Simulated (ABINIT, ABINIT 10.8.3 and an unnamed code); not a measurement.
# Do two plane-wave codes agree on KBr (Fm-3m)?

Aim: repeat a many-body step on KBr (Fm-3m) in a second program.

Main program and level: ABINIT 10.8.3 and the unnamed code; LDA and many-body steps on it, plane waves.

Most raw output is cut from this account.

**1. Set-up**

The structure is cubic, space group Fm-3m (No. 225). Conventional cell: a = 6.600 Å, b = 6.600 Å, c = 6.600 Å, α = 90.00°, β = 90.00°, γ = 90.00°. Nearest to K lie 6 Br at 3.30 Å. Nearest to Br lie 6 K at 3.30 Å. Farther neighbours and most contacts between anions are not listed.

Coordinates:

```cif
data_structure
_symmetry_space_group_name_H-M 'P 1'
_symmetry_Int_Tables_number 1
_cell_length_a 4.6669
_cell_length_b 4.6669
_cell_length_c 4.6669
_cell_angle_alpha 60.000
_cell_angle_beta 60.000
_cell_angle_gamma 60.000
_cell_volume 71.87
loop_
_atom_site_label
_atom_site_type_symbol
_atom_site_fract_x
_atom_site_fract_y
_atom_site_fract_z
_atom_site_occupancy
K1 K 0.00000 0.00000 0.00000 1
Br2 Br 0.50000 0.50000 0.50000 1
```

The cell and positions come from the Crystallography Open Database and are kept as given unless a step says otherwise.

**2. Empty states on the mesh, 4×4×4 mesh, 230 bands**

This step: ABINIT 10.8.3; DFT, LDA, plane waves, norm-conserving pseudopotentials.

The sums over transitions need many empty states on a uniform mesh; this step solves for them.

run.abi reads:

```
acell 3*1.0 Angstrom
rprim 
  0.000000000000 3.300000000000 3.300000000000
  3.300000000000 0.000000000000 3.300000000000
  3.300000000000 3.300000000000 0.000000000000
ntypat 2
znucl 19 35
natom 2
typat 1 2
xred 
  0.000000000000 0.000000000000 0.000000000000
  0.500000000000 0.500000000000 0.500000000000
pp_dirpath "pseudos"
pseudos "K.upf, Br.upf"
ecut 32
ngkpt 4 4 4
nshiftk 1
shiftk 0 0 0
kptopt 1
chksymbreak 0
irdden 1
istwfk *1
nband 230
prtvol 0
optdriver 6
gwr_task "HDIAGO"
paral_kgb 0
occopt 1
indata_prefix "in"
outdata_prefix "out"
tmpdata_prefix "tmp"
```

Run with:

```sh
OMP_NUM_THREADS=1 mpirun -n 4 abinit run.abi > log
```

This step gave:

```
gap                                                           : 4.032 eV
k of the valence top                                          : 0, 0, 0
k of the conduction bottom                                    : 0, 0, 0
least direct gap                                              : 4.032 eV
k points computed                                             : 8
lowest point of the top converged band, above the valence top : 112.5320 eV
```

On this mesh the gap is 4.032 eV.

The density comes from a self-consistent run that is not shown.

**3. Screening, 4×4×4 mesh, 95 bands, screening to 141.5 eV**

The RPA dielectric matrix is built and inverted for each q.

This step: RPA screening on LDA, plane waves, norm-conserving pseudopotentials.

Edit run.abi of step 2 so:

```diff
@@ -20,10 +20,11 @@
 chksymbreak 0
-irdden 1
 istwfk *1
-nband 230
-prtvol 0
-optdriver 6
-gwr_task "HDIAGO"
-paral_kgb 0
 occopt 1
+irdwfk 1
+optdriver 3
+nband 95
+ecuteps 5.2
+inclvkb 2
+awtr 1
+symchi 1
 indata_prefix "in"
```

Numbers from this step:

| Property | Result |
| --- | --- |
| ε∞ with local fields, on this mesh, along the program's q direction | 2.499 |
| the same without local fields | 2.994 |
| plasma frequency | 17.52 eV |
| plane waves in the screening matrix | 283 |

Local fields lower ε∞ by 17 %.

**4. ABINIT, norm-conserving, Godby-Needs plasmon pole**

The self-energy is evaluated for the states that the input lists, and the levels follow from it, in one-shot runs by the linearised quasiparticle equation.

This step: G0W0 on LDA, plane waves, norm-conserving pseudopotentials.

Edit run.abi of step 3 so:

```diff
@@ -23,8 +23,15 @@
 irdwfk 1
-optdriver 3
+optdriver 4
 nband 95
+gwcalctyp 0
+ecutsigx 32
+symsigma 1
+nkptgw 1
+kptgw 
+  0.0000000000 0.0000000000 0.0000000000
+bdgw 
+  6 12
 ecuteps 5.2
-inclvkb 2
-awtr 1
-symchi 1
+irdscr 1
+ppmodel 1
 indata_prefix "in"
```

This step gave:

```
G0W0 gap on the points computed              : 6.785 eV
starting gap on the mesh                     : 4.032 eV
k of the valence top                         : 0, 0, 0
k of the conduction bottom                   : 0, 0, 0
Z at the valence top                         : 0.81
Z at the conduction bottom                   : 0.861
least direct G0W0 gap on the computed points : 6.785 eV
```

The gap on the mesh goes from 4.03 eV to 6.79 eV, a correction of +2.75 eV.

**5. Screening, 4×4×4 mesh, 95 bands, screening to 141.5 eV**

This step: RPA screening on LDA, plane waves, norm-conserving pseudopotentials.

Edit run.abi of step 4 so:

```diff
@@ -23,15 +23,14 @@
 irdwfk 1
-optdriver 4
+optdriver 3
 nband 95
-gwcalctyp 0
-ecutsigx 32
-symsigma 1
-nkptgw 1
-kptgw 
-  0.0000000000 0.0000000000 0.0000000000
-bdgw 
-  6 12
 ecuteps 5.2
-irdscr 1
-ppmodel 1
+inclvkb 2
+awtr 1
+symchi 1
+gwcalctyp 2
+nfreqre 16
+freqremax 40 eV
+nfreqim 8
+spmeth 1
+nomegasf 120
 indata_prefix "in"
```

Numbers from this step:

| Quantity | Value |
| --- | --- |
| ε∞ with local fields, on this mesh, along the program's q direction | 2.509 |
| the same without local fields | 3.006 |
| plasma frequency | 17.52 eV |
| plane waves in the screening matrix | 283 |

**6. ABINIT, norm-conserving, contour deformation**

This step: G0W0 on LDA, plane waves, norm-conserving pseudopotentials.

Edit run.abi of step 5 so:

```diff
@@ -23,14 +23,14 @@
 irdwfk 1
-optdriver 3
+optdriver 4
 nband 95
+gwcalctyp 2
+ecutsigx 32
+symsigma 1
+nkptgw 1
+kptgw 
+  0.0000000000 0.0000000000 0.0000000000
+bdgw 
+  6 12
 ecuteps 5.2
-inclvkb 2
-awtr 1
-symchi 1
-gwcalctyp 2
-nfreqre 16
-freqremax 40 eV
-nfreqim 8
-spmeth 1
-nomegasf 120
+irdscr 1
 indata_prefix "in"
```

Numbers from this step:

| Property | Result |
| --- | --- |
| G0W0 gap on the points computed | 6.744 eV |
| starting gap on the mesh | 4.032 eV |
| k of the valence top | 0, 0, 0 |
| k of the conduction bottom | 0, 0, 0 |
| Z at the valence top | 0.799 |
| Z at the conduction bottom | 0.857 |
| least direct G0W0 gap on the computed points | 6.744 eV |

Against G0W0 in ABINIT (4×4×4 mesh, 95 bands, screening to 141.5 eV, Godby-Needs plasmon pole), the gap moves by −0.041 eV.

**7. The unnamed code, norm-conserving, Godby-Needs plasmon pole**

This step: unnamed code; G0W0 on LDA, plane waves, norm-conserving pseudopotentials.

Now the one-shot GW correction: screening in the RPA, then the self-energy of the levels asked for.

input.yaml reads:

```yaml
crystal:
  lattice:
    - [0.0, 3.3, 3.3]
    - [3.3, 0.0, 3.3]
    - [3.3, 3.3, 0.0]
  atoms:
    - { symbol: K, position: [0.0, 0.0, 0.0] }
    - { symbol: Br, position: [0.5, 0.5, 0.5] }
kpoints:
  mp_grid: { grid: [4, 4, 4] }
hamiltonian:
  xc: lda
  pseudopotentials: { kind: nc, accuracy: standard }
scf:
  occupations: { method: fixed }
gw:
  n_empty_bands: 87
  ecut_chi: 141.5
  qp_bands: [v2, c2]
  qp_kpoints: [[0.0, 0.0, 0.0]]
  screening: { model: godby_needs }
  pair_densities: pseudo
  plasmon_pole_fit_frequency: 17.5199
basis:
  ecutwfc: 870.76
```

Run with:

```sh
dft run input.yaml --threads 4 --pin off --max-ram 7372MiB --backend cpu --events-out ev --progress --plain --runs-dir out
```

The job ended after 4.4 s (4 threads; peak memory 0.48 GiB; 17 s of CPU time).

Numbers from this step:

- G0W0 gap on the points computed: 6.778 eV
- starting gap on the mesh: 4.031 eV
- Z at the valence top: 0.8083
- Z at the conduction bottom: 0.8597
- k of the valence top: 0, 0, 0
- k of the conduction bottom: 0, 0, 0
- gap by the linearised equation: 6.807 eV

Against G0W0 in ABINIT (4×4×4 mesh, 95 bands, screening to 141.5 eV, Godby-Needs plasmon pole), the gap moves by −0.007 eV.

**8. The unnamed code, PAW, contour deformation**

This step: G0W0 on LDA, plane waves, PAW.

input.yaml, the sections that differ from step 7:

```yaml
hamiltonian:
  xc: lda
gw:
  n_empty_bands: 87
  ecut_chi: 141.5
  qp_bands: [v2, c2]
  qp_kpoints: [[0.0, 0.0, 0.0]]
  screening: { model: contour_deformation }
# crystal, kpoints, scf: as in step 7
# basis: removed
```

Elapsed: 3.5 s, on 4 threads; peak memory 0.34 GiB.

This step gave:

* G0W0 gap on the points computed: 6.591 eV
* starting gap on the mesh: 4.030 eV
* Z at the valence top: 0.7959
* Z at the conduction bottom: 0.8536
* k of the valence top: 0, 0, 0
* k of the conduction bottom: 0, 0, 0
* gap by the linearised equation: 6.631 eV

Against G0W0 in ABINIT (4×4×4 mesh, 95 bands, screening to 141.5 eV, contour deformation), the gap moves by −0.153 eV.

**9. The unnamed code, norm-conserving, contour deformation**

This step: G0W0 on LDA, plane waves, norm-conserving pseudopotentials.

Edit input.yaml of step 8 so:

```diff
@@ -12,2 +12,3 @@
   xc: lda
+  pseudopotentials: { kind: nc, accuracy: standard }
 scf:
@@ -20 +21,4 @@
   screening: { model: contour_deformation }
+  pair_densities: pseudo
+basis:
+  ecutwfc: 870.76
```

It took 5.4 s on 4 threads; peak memory 0.45 GiB; 20 s of CPU time.

This step gave:

```yaml
g0w0_gap_on_the_points_computed: 6.737 eV
starting_gap_on_the_mesh: 4.031 eV
k_of_the_valence_top: 0, 0, 0
k_of_the_conduction_bottom: 0, 0, 0
gap_by_the_linearised_equation: 6.788 eV
```

Against G0W0 in ABINIT (4×4×4 mesh, 95 bands, screening to 141.5 eV, contour deformation), the gap moves by −0.007 eV.

**10. The runs together**

Times are wall times on the hardware named with each run, good to a factor of about two.

| run | mesh | bands | screening cutoff (eV) | DFT gap (eV) | gap on the mesh (eV) | direct (eV) | ε∞ used | time |
| --- | --- | --- | --- | --- | --- | --- | --- | --- |
| ABINIT, norm-conserving, Godby-Needs plasmon pole | 4×4×4 | 95 | 141.5 | 4.032 | 6.785 | 6.785 | 2.50 | - |
| ABINIT, norm-conserving, contour deformation | 4×4×4 | 95 | 141.5 | 4.032 | 6.744 | 6.744 | 2.51 | - |
| unnamed code, norm-conserving, Godby-Needs plasmon pole | 4×4×4 | 95 | 141.5 | 4.031 | 6.778 | - | 2.49 | 4.4 s |
| unnamed code, PAW, contour deformation | 4×4×4 | 95 | 141.5 | 4.030 | 6.591 | - | 2.49 | 3.5 s |
| unnamed code, norm-conserving, contour deformation | 4×4×4 | 95 | 141.5 | 4.031 | 6.737 | - | 2.49 | 5.4 s |

**11. Results**

| Quantity | Value |
| --- | --- |
| ABINIT, norm-conserving, Godby-Needs plasmon pole | 6.785 eV |
| ABINIT, norm-conserving, contour deformation | 6.744 eV |
| unnamed code, norm-conserving, Godby-Needs plasmon pole | 6.778 eV |
| unnamed code, PAW, contour deformation | 6.591 eV |
| unnamed code, norm-conserving, contour deformation | 6.737 eV |
| known limits | not at the basis limit; no spin-orbit coupling |

In words: unnamed code, norm-conserving, Godby-Needs plasmon pole lies −0.007 eV from ABINIT, norm-conserving, Godby-Needs plasmon pole; the starts differ by −0.001 eV and the shifts by −0.006 eV. The unnamed code solves the quasiparticle equation for its root while ABINIT linearises it; linearised, the unnamed code gives 6.807 eV, +0.022 eV from ABINIT. The unnamed code, PAW, contour deformation lies −0.153 eV from ABINIT, norm-conserving, contour deformation; the starts differ by −0.002 eV and the shifts by −0.151 eV. The unnamed code solves the quasiparticle equation for its root while ABINIT linearises it; linearised, the unnamed code gives 6.631 eV, −0.113 eV from ABINIT. The unnamed code, norm-conserving, contour deformation lies −0.007 eV from ABINIT, norm-conserving, contour deformation; the starts differ by −0.001 eV and the shifts by −0.006 eV. The unnamed code solves the quasiparticle equation for its root while ABINIT linearises it; linearised, the unnamed code gives 6.788 eV, +0.044 eV from ABINIT. Rows with PAW differ in potentials and in the treatment of core-valence exchange; only pairs with norm-conserving files and the same frequency model test the programs themselves. The unnamed code builds its density on the GW mesh itself and its time holds the whole chain; ABINIT read a density from a denser mesh. Bands and cutoff are finite, so the gap is not at the basis limit. The miss can reach some tenths of an eV and take either sign; the mesh is an error of its own. In the G0W0 runs levels were corrected at 1 k point alone, so a gap called «on the mesh» is the least over those, and an edge elsewhere would be missed. The many-body steps are scalar-relativistic: spin-orbit coupling is not in them.

[Paths, hosts, dates, memory and timing lines, banners, echoed tables and standing remarks are left out of the program output.]

[Logs are printed without paths, hosts, clocks, repeated set-up lines and the standing remarks that a program may print on its own settings, such as how far it seeks lower states.]

[Runs of the session that timed out or met a known fault of the program may be left out.]

[Hosts, paths, dates, database ids (printed as entryN), source tags and the programs' standing remarks are cut or masked in the printed files.]

[G0W0 gaps are taken among the corrected bands and points alone; a level outside them can change the order at an edge.]

[Where the unnamed code stands beside ABINIT at settings called matched, ABINIT's density can come from a denser mesh and the files from another edition; pairs whose starting gaps differed by over 0.03 eV were left out, so agreement reads better than it is.]
